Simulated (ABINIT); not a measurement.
# Iridium (Fm-3m): phonons and their coupling to the electrons, part 4 of 5

Wanted: the coupling constant λ of Iridium (Fm-3m) at ambient pressure.

ABINIT 10.8.3; DFT LDA, scalar-relativistic, plane waves, PseudoDojo norm-conserving pseudopotentials.

So far. Step 7 (Dispersion): All branches are real along the path. Step 8 (Sums over the zone): At 300 K the heat capacity has reached 95 % of the Dulong-Petit value. The relaxed cell has a = 3.808 Å (conventional setting).

The database entry behind the starting cell differs from later determinations by our own check (0.1 to 0.3 % short, probably kX units), so it need not match the best structure at ambient conditions.

## 10. Electron-phonon sums

The double-delta sum over the Fermi surface is done by tetrahedra, which need no width.

eph.abi

```
# electron-phonon driver
optdriver 7
eph_task 1
getwfk_filepath "nscfo_WFK"
getddb_filepath "all_DDB"
getdvdb_filepath "all_DVDB"
ddb_ngqpt 4 4 4
eph_intmeth 2
eph_fsewin 0.15
symdynmat 0
dipdip 0
dipquad 0
quadquad 0
ph_ngqpt 12 12 12
ph_nqshift 1
ph_qshift 0.0 0.0 0.0
ph_intmeth 1
ph_smear 3.0 meV
ph_ndivsm 8
ph_nqpath 3
ph_qpath 
    0.0 0.0 0.0
    0.5 0.0 0.5
    0.625 0.25 0.625
prtphdos 0

# basis, mesh and filling
ecut 30.0
ngkpt 24 24 24
nshiftk 1
shiftk 0.0 0.0 0.0
istwfk *1
occopt 7
tsmear 0.01
nband 15
nstep 100
diemac 1000000.0
prtebands 0
prtgsr 0

# cell and atoms
acell 3*1.0 Angstrom
rprim 
    0.0 1.903783856 1.903783856
    1.903783856 0.0 1.903783856
    1.903783856 1.903783856 0.0
ntypat 1
znucl 77
natom 1
typat 1
xred 
    0.0 0.0 0.0
pp_dirpath "./pseudo"
pseudos "Ir.upf"
```

On the command line:

```console
$ mrgdv merge all_DVDB dfpt_gammao_POT1 dfpt_qo_DS1_POT1 dfpt_qo_DS1_POT2 dfpt_qo_DS2_POT1 dfpt_qo_DS2_POT2 dfpt_qo_DS3_POT1 dfpt_qo_DS4_POT1 dfpt_qo_DS4_POT2 dfpt_qo_DS4_POT3 dfpt_qo_DS5_POT1 dfpt_qo_DS5_POT3 dfpt_qo_DS6_POT1 dfpt_qo_DS7_POT1 dfpt_qo_DS7_POT2
$ OMP_NUM_THREADS=1 mpirun -n 4 abinit eph.abi > eph.log
```

eph.abo, the main output file:

```text
[banners, grids, parts of the stress and lines that vanish by symmetry left out]
- input  file    -> eph.abi
- output file    -> eph.abo
- root for input  files -> ephi
- root for output files -> epho

 Symmetries : space group Fm -3 m (#225); Bravais cF (face-center cubic)
================================================================================
 Values of the parameters that define the memory need of the present run
     intxc =       0    ionmov =       0      iscf =       7    lmnmax =       8
     lnmax =       8     mgfft =      27  mpssoang =       4    mqgrid =    3001
     natom =       1  nloc_mem =       1    nspden =       1   nspinor =       1
    nsppol =       1      nsym =      48    n1xccc =    2501    ntypat =       1
    occopt =       7   xclevel =       1
-    mband =          15        mffmem =           1         mkmem =         104
       mpw =         751          nfft =       19683          nkpt =         413
================================================================================
================================================================================

--------------------------------------------------------------------------------
------------- Echo of variables that govern the present computation ------------
--------------------------------------------------------------------------------
-
- outvars: echo of selected default values
-   iomode0 =  0 , fftalg0 =312 , wfoptalg0 =  0
-
- outvars: echo of global parameters not present in the input file
-  max_nthreads =    1
-
 -outvars: echo values of preprocessed input variables --------
            acell      1.8897261259E+00  1.8897261259E+00  1.8897261259E+00 Bohr
              amu      1.92220000E+02
        ddb_ngqpt        4    4    4
           dipdip           0
          dipquad           0
             ecut      3.00000000E+01 Hartree
       eph_fsewin      1.50000000E-01 Hartree
-          fftalg         312
           istwfk        1    0    0    0    0    0    0    0    0    0
                         0    0    1    0    0    0    0    0    0    0
                         0    0    0    0    0    0    0    0    0    0
                         0    0    0    0    0    0    0    0    0    0
                         0    0    0    0    0    0    0    0    0    0
                       outvar_i_n : Printing only first  50 k-points.
              ixc       -1012
              kpt      0.00000000E+00  0.00000000E+00  0.00000000E+00
                       4.16666667E-02  0.00000000E+00  0.00000000E+00
                       8.33333333E-02  0.00000000E+00  0.00000000E+00
                       1.25000000E-01  0.00000000E+00  0.00000000E+00
                       [...]
                       outvar_i_n : Printing only first  50 k-points.
         kptrlatt       24    0    0      0   24    0      0    0   24
          kptrlen      1.22107614E+02
P           mkmem         104
            natom           1
            nband          15
            ngfft          27      27      27
             nkpt         413
            nstep         100
             nsym          48
           ntypat           1
              occ      2.000000  2.000000  2.000000  2.000000  2.000000  2.000000
                       2.000000  2.000000  1.000000  0.000000  0.000000  0.000000
                       0.000000  0.000000  0.000000
                       2.000000  2.000000  2.000000  2.000000  2.000000  2.000000
                       [...]
                       prtocc : prtvol=0, do not print more k-points.
           occopt           7
        optdriver           7
       ph_intmeth        1
        ph_ndivsm           8
         ph_ngqpt       12   12   12
        ph_nqpath           3
         ph_smear      1.10247967E-04 Hartree
        prtebands           0
           prtgsr           0
         prtphdos           0
         quadquad           0
            rprim      0.0000000000E+00  1.9037838560E+00  1.9037838560E+00
                       1.9037838560E+00  0.0000000000E+00  1.9037838560E+00
                       1.9037838560E+00  1.9037838560E+00  0.0000000000E+00
          spgroup         225
        symdynmat        0
           symrel      1  0  0   0  1  0   0  0  1      -1  0  0   0 -1  0   0  0 -1
                       0 -1  1   0 -1  0   1 -1  0       0  1 -1   0  1  0  -1  1  0
                      -1  0  0  -1  0  1  -1  1  0       1  0  0   1  0 -1   1 -1  0
                       0  1 -1   1  0 -1   0  0 -1       0 -1  1  -1  0  1   0  0  1
                       [...]
            typat      1
              wtk        0.00007    0.00058    0.00058    0.00058    0.00058    0.00058
                         0.00058    0.00058    0.00058    0.00058    0.00058    0.00058
                         0.00029    0.00043    0.00174    0.00174    0.00174    0.00174
                         0.00174    0.00174    0.00174    0.00174    0.00174    0.00174
                       [...]
                       outvars : Printing only first  50 k-points.
            znucl       77.00000

================================================================================

 chkinp: Checking input parameters for consistency.

================================================================================
== DATASET  1 ==================================================================
-   mpi_nproc: 4, omp_nthreads: 1 (-1 if OMP is not activated)

--- !DatasetInfo
iteration_state: {dtset: 1, }
dimensions: {natom: 1, nkpt: 413, mband: 15, nsppol: 1, nspinor: 1, nspden: 1, mpw: 751, }
cutoff_energies: {ecut:  30.0, pawecutdg:  -1.0, }
electrons: {nelect:   1.70000000E+01, charge:   0.00000000E+00, occopt:   7.00000000E+00, tsmear:   1.00000000E-02, }
meta: {optdriver: 7, eph_task: 1, }
...

 mkfilename: getwfk from: nscfo_WFK

 mkfilename: getddb from: all_DDB

 mkfilename: getdvdb from: all_DVDB

- Reading GS states from WFK file: nscfo_WFK
- Reading DDB from file: all_DDB
- Reading DVDB from file: all_DVDB

  ==== Info on the Cryst% object ====
 Real(R)+Recip(G) space primitive vectors, cartesian coordinates (Bohr,Bohr^-1):
 R(1)=  0.0000000  3.5976301  3.5976301  G(1)= -0.1389804  0.1389804  0.1389804
 R(2)=  3.5976301  0.0000000  3.5976301  G(2)=  0.1389804 -0.1389804  0.1389804
 R(3)=  3.5976301  3.5976301  0.0000000  G(3)=  0.1389804  0.1389804 -0.1389804
 Unit cell volume ucvol=  9.3127837E+01 bohr^3
 Angles (23,13,12)=  6.00000000E+01  6.00000000E+01  6.00000000E+01 degrees
 Time-reversal symmetry is present
 Reduced atomic positions [iatom, xred, symbol]:
    1)    0.0000000  0.0000000  0.0000000  Ir

 DDB file with 8 blocks has been read.
- Cannot find dielectric tensor and Born effective charges in DDB file: all_DDB
 Values initialized with zeros.
- Cannot find quadrupole tensor in DDB file: all_DDB
 Values initialized with zeros.
       Homogeneous q point set in the B.Z.
 Grid q points  :       64
  1)   0.00000000E+00  0.00000000E+00  0.00000000E+00
  2)   2.50000000E-01  0.00000000E+00  0.00000000E+00
  3)   5.00000000E-01  0.00000000E+00  0.00000000E+00
  4)  -2.50000000E-01  0.00000000E+00  0.00000000E+00
  5)   0.00000000E+00  2.50000000E-01  0.00000000E+00
  6)   2.50000000E-01  2.50000000E-01  0.00000000E+00
  7)   5.00000000E-01  2.50000000E-01  0.00000000E+00
  8)  -2.50000000E-01  2.50000000E-01  0.00000000E+00
  9)   0.00000000E+00  5.00000000E-01  0.00000000E+00
 10)   2.50000000E-01  5.00000000E-01  0.00000000E+00
 11)   5.00000000E-01  5.00000000E-01  0.00000000E+00
 12)  -2.50000000E-01  5.00000000E-01  0.00000000E+00
 13)   0.00000000E+00 -2.50000000E-01  0.00000000E+00
 14)   2.50000000E-01 -2.50000000E-01  0.00000000E+00
[...]
58)   2.50000000E-01  5.00000000E-01 -2.50000000E-01
 59)   5.00000000E-01  5.00000000E-01 -2.50000000E-01
 60)  -2.50000000E-01  5.00000000E-01 -2.50000000E-01
 61)   0.00000000E+00 -2.50000000E-01 -2.50000000E-01
 62)   2.50000000E-01 -2.50000000E-01 -2.50000000E-01
 63)   5.00000000E-01 -2.50000000E-01 -2.50000000E-01
 64)  -2.50000000E-01 -2.50000000E-01 -2.50000000E-01

 The interatomic forces have been obtained

--- Pseudopotential description ------------------------------------------------
- pspini: atom type   1  psp file is ./pseudo/Ir.upf

   4.68563106E+02                                ecore*ucvol(ha*bohr**3)
--------------------------------------------------------------------------------

 Linear tetrahedron method.
 Mesh step:  10.0 (meV) with npts: 13581
 From emin: -82.4 to emax:  53.4 (eV)
 Number of k-points in the IBZ: 413
 Fermi level:   1.82622447E+01 (eV)
 Total electron DOS at Fermi level in states/eV:   8.65814029E-01
 Total number of electrons at eF:   17.0

- Writing electron DOS to file: epho_EDOS

 ==== Fermi surface info ====
 FS integration done with tetrahedron method
 Total number of k-points in the full mesh: 13824
 For spin: 1
    Number of BZ k-points close to the Fermi surface: 13824 [100.0 %]
    Maximum number of bands crossing the Fermi level: 5
    min band: 6
    Max band: 10

 q-point =    0.000000E+00    0.000000E+00    0.000000E+00
 Mode number    Frequency (Ha)  Linewidth (Ha)  Lambda(q,n)
    1        0.000000E+00    0.000000E+00    0.000000E+00
    2        0.000000E+00    0.000000E+00    0.000000E+00
    3        0.000000E+00    0.000000E+00    0.000000E+00

 q-point =    2.500000E-01    0.000000E+00    0.000000E+00
 Mode number    Frequency (Ha)  Linewidth (Ha)  Lambda(q,n)
    1        4.154708E-04    2.403163E-06    1.880949E-01
    2        4.154708E-04    2.407308E-06    1.884194E-01
    3        7.994406E-04    3.904622E-06    8.254324E-02

 q-point =    5.000000E-01    0.000000E+00    0.000000E+00
 Mode number    Frequency (Ha)  Linewidth (Ha)  Lambda(q,n)
    1        5.540524E-04    3.857159E-06    1.697621E-01
    2        5.540524E-04    3.847898E-06    1.693545E-01
    3        9.501989E-04    4.971850E-06    7.439844E-02

 q-point =    2.500000E-01    2.500000E-01    0.000000E+00
 Mode number    Frequency (Ha)  Linewidth (Ha)  Lambda(q,n)
    1        5.457442E-04    1.907200E-06    8.651525E-02
    2        5.457442E-04    1.911359E-06    8.670395E-02
    3        8.504993E-04    9.127792E-07    1.704876E-02

 q-point =    5.000000E-01    2.500000E-01    0.000000E+00
 Mode number    Frequency (Ha)  Linewidth (Ha)  Lambda(q,n)
    1        6.490376E-04    4.515867E-06    1.448359E-01
    2        7.317213E-04    1.013087E-05    2.556407E-01
[...]
q-point =   -2.500000E-01    2.500000E-01    0.000000E+00
 Mode number    Frequency (Ha)  Linewidth (Ha)  Lambda(q,n)
[...]
3        8.953342E-04    1.024977E-05    1.727502E-01

 q-point =    5.000000E-01    5.000000E-01    0.000000E+00
 Mode number    Frequency (Ha)  Linewidth (Ha)  Lambda(q,n)
    1        6.927907E-04    2.750866E-06    7.743551E-02
    2        6.927907E-04    2.750866E-06    7.743551E-02
    3        9.392202E-04    1.763247E-05    2.700555E-01

 q-point =   -2.500000E-01    5.000000E-01    2.500000E-01
 Mode number    Frequency (Ha)  Linewidth (Ha)  Lambda(q,n)
    1        7.747916E-04    6.793072E-06    1.528872E-01
    2        8.099650E-04    9.351913E-06    1.925940E-01
    3        8.099650E-04    9.236033E-06    1.902076E-01

 lambda=   0.4965

== END DATASET(S) ==============================================================
================================================================================

 -outvars: echo values of variables after computation
            acell      1.8897261259E+00  1.8897261259E+00  1.8897261259E+00 Bohr
           etotal      0.0000000000E+00
            fcart      0.0000000000E+00  0.0000000000E+00  0.0000000000E+00
           strten      0.0000000000E+00  0.0000000000E+00  0.0000000000E+00
================================================================================
```

Wall time 96 s (4 MPI ranks of Arm Neoverse V2, shared host).

Numbers from this step:

- electron-phonon coupling constant: 0.4965
- density of states at the Fermi level: 0.8658 states/eV/cell
- logarithmic mean frequency weighted by the coupling: 219.8 K

Couplings of single modes at the solved wavevectors; frequencies and widths converted from Hartree. Mode couplings:

```tsv
q (fractions)	mode	frequency (cm⁻¹)	lambda	linewidth (GHz)
0.25 0 0	1	91.2	0.1881	15.81
0.25 0 0	2	91.2	0.1884	15.84
0.25 0 0	3	175.5	0.0825	25.69
0.5 0 0	1	121.6	0.1698	25.38
0.5 0 0	2	121.6	0.1694	25.32
0.5 0 0	3	208.5	0.0744	32.71
0.25 0.25 0	1	119.8	0.0865	12.55
0.25 0.25 0	2	119.8	0.0867	12.58
0.25 0.25 0	3	186.7	0.017	6.01
0.5 0.25 0	1	142.4	0.1448	29.71
0.5 0.25 0	2	160.6	0.2556	66.66
0.5 0.25 0	3	196.6	0.1543	60.28
-0.25 0.25 0	1	132	0.1231	21.67
-0.25 0.25 0	2	149.6	0.3296	74.62
-0.25 0.25 0	3	196.5	0.1728	67.44
0.5 0.5 0	1	152	0.0774	18.1
0.5 0.5 0	2	152	0.0774	18.1
0.5 0.5 0	3	206.1	0.2701	116
-0.25 0.5 0.25	1	170	0.1529	44.7
-0.25 0.5 0.25	2	177.8	0.1926	61.53
-0.25 0.5 0.25	3	177.8	0.1902	60.77
```

ω_log is not in the output file: it is worked out here from the mode couplings with the weights of the stars. The run also writes an interpolated α²F; it is smeared by 3 meV, which distorts soft spectra, and is not used here.

λ sums to 0.50 on the q mesh, where the acoustic modes at Γ count as zero; the strongest single coupling, 0.33, is that of mode 2 at q = (-0.25 0.25 0) (the Gaussian sums give totals of 0.46 and 0.44).

[end of part 4 of 5]

[Host names and launcher messages were left out of these logs when they were recorded.]

[Logs are printed without paths, hosts, clocks, repeated set-up lines and the standing remarks that a program may print on its own settings, such as how far it seeks lower states.]

[Hosts, paths, dates, database ids (printed as entryN), source tags and the programs' standing remarks are cut or masked in the printed files.]
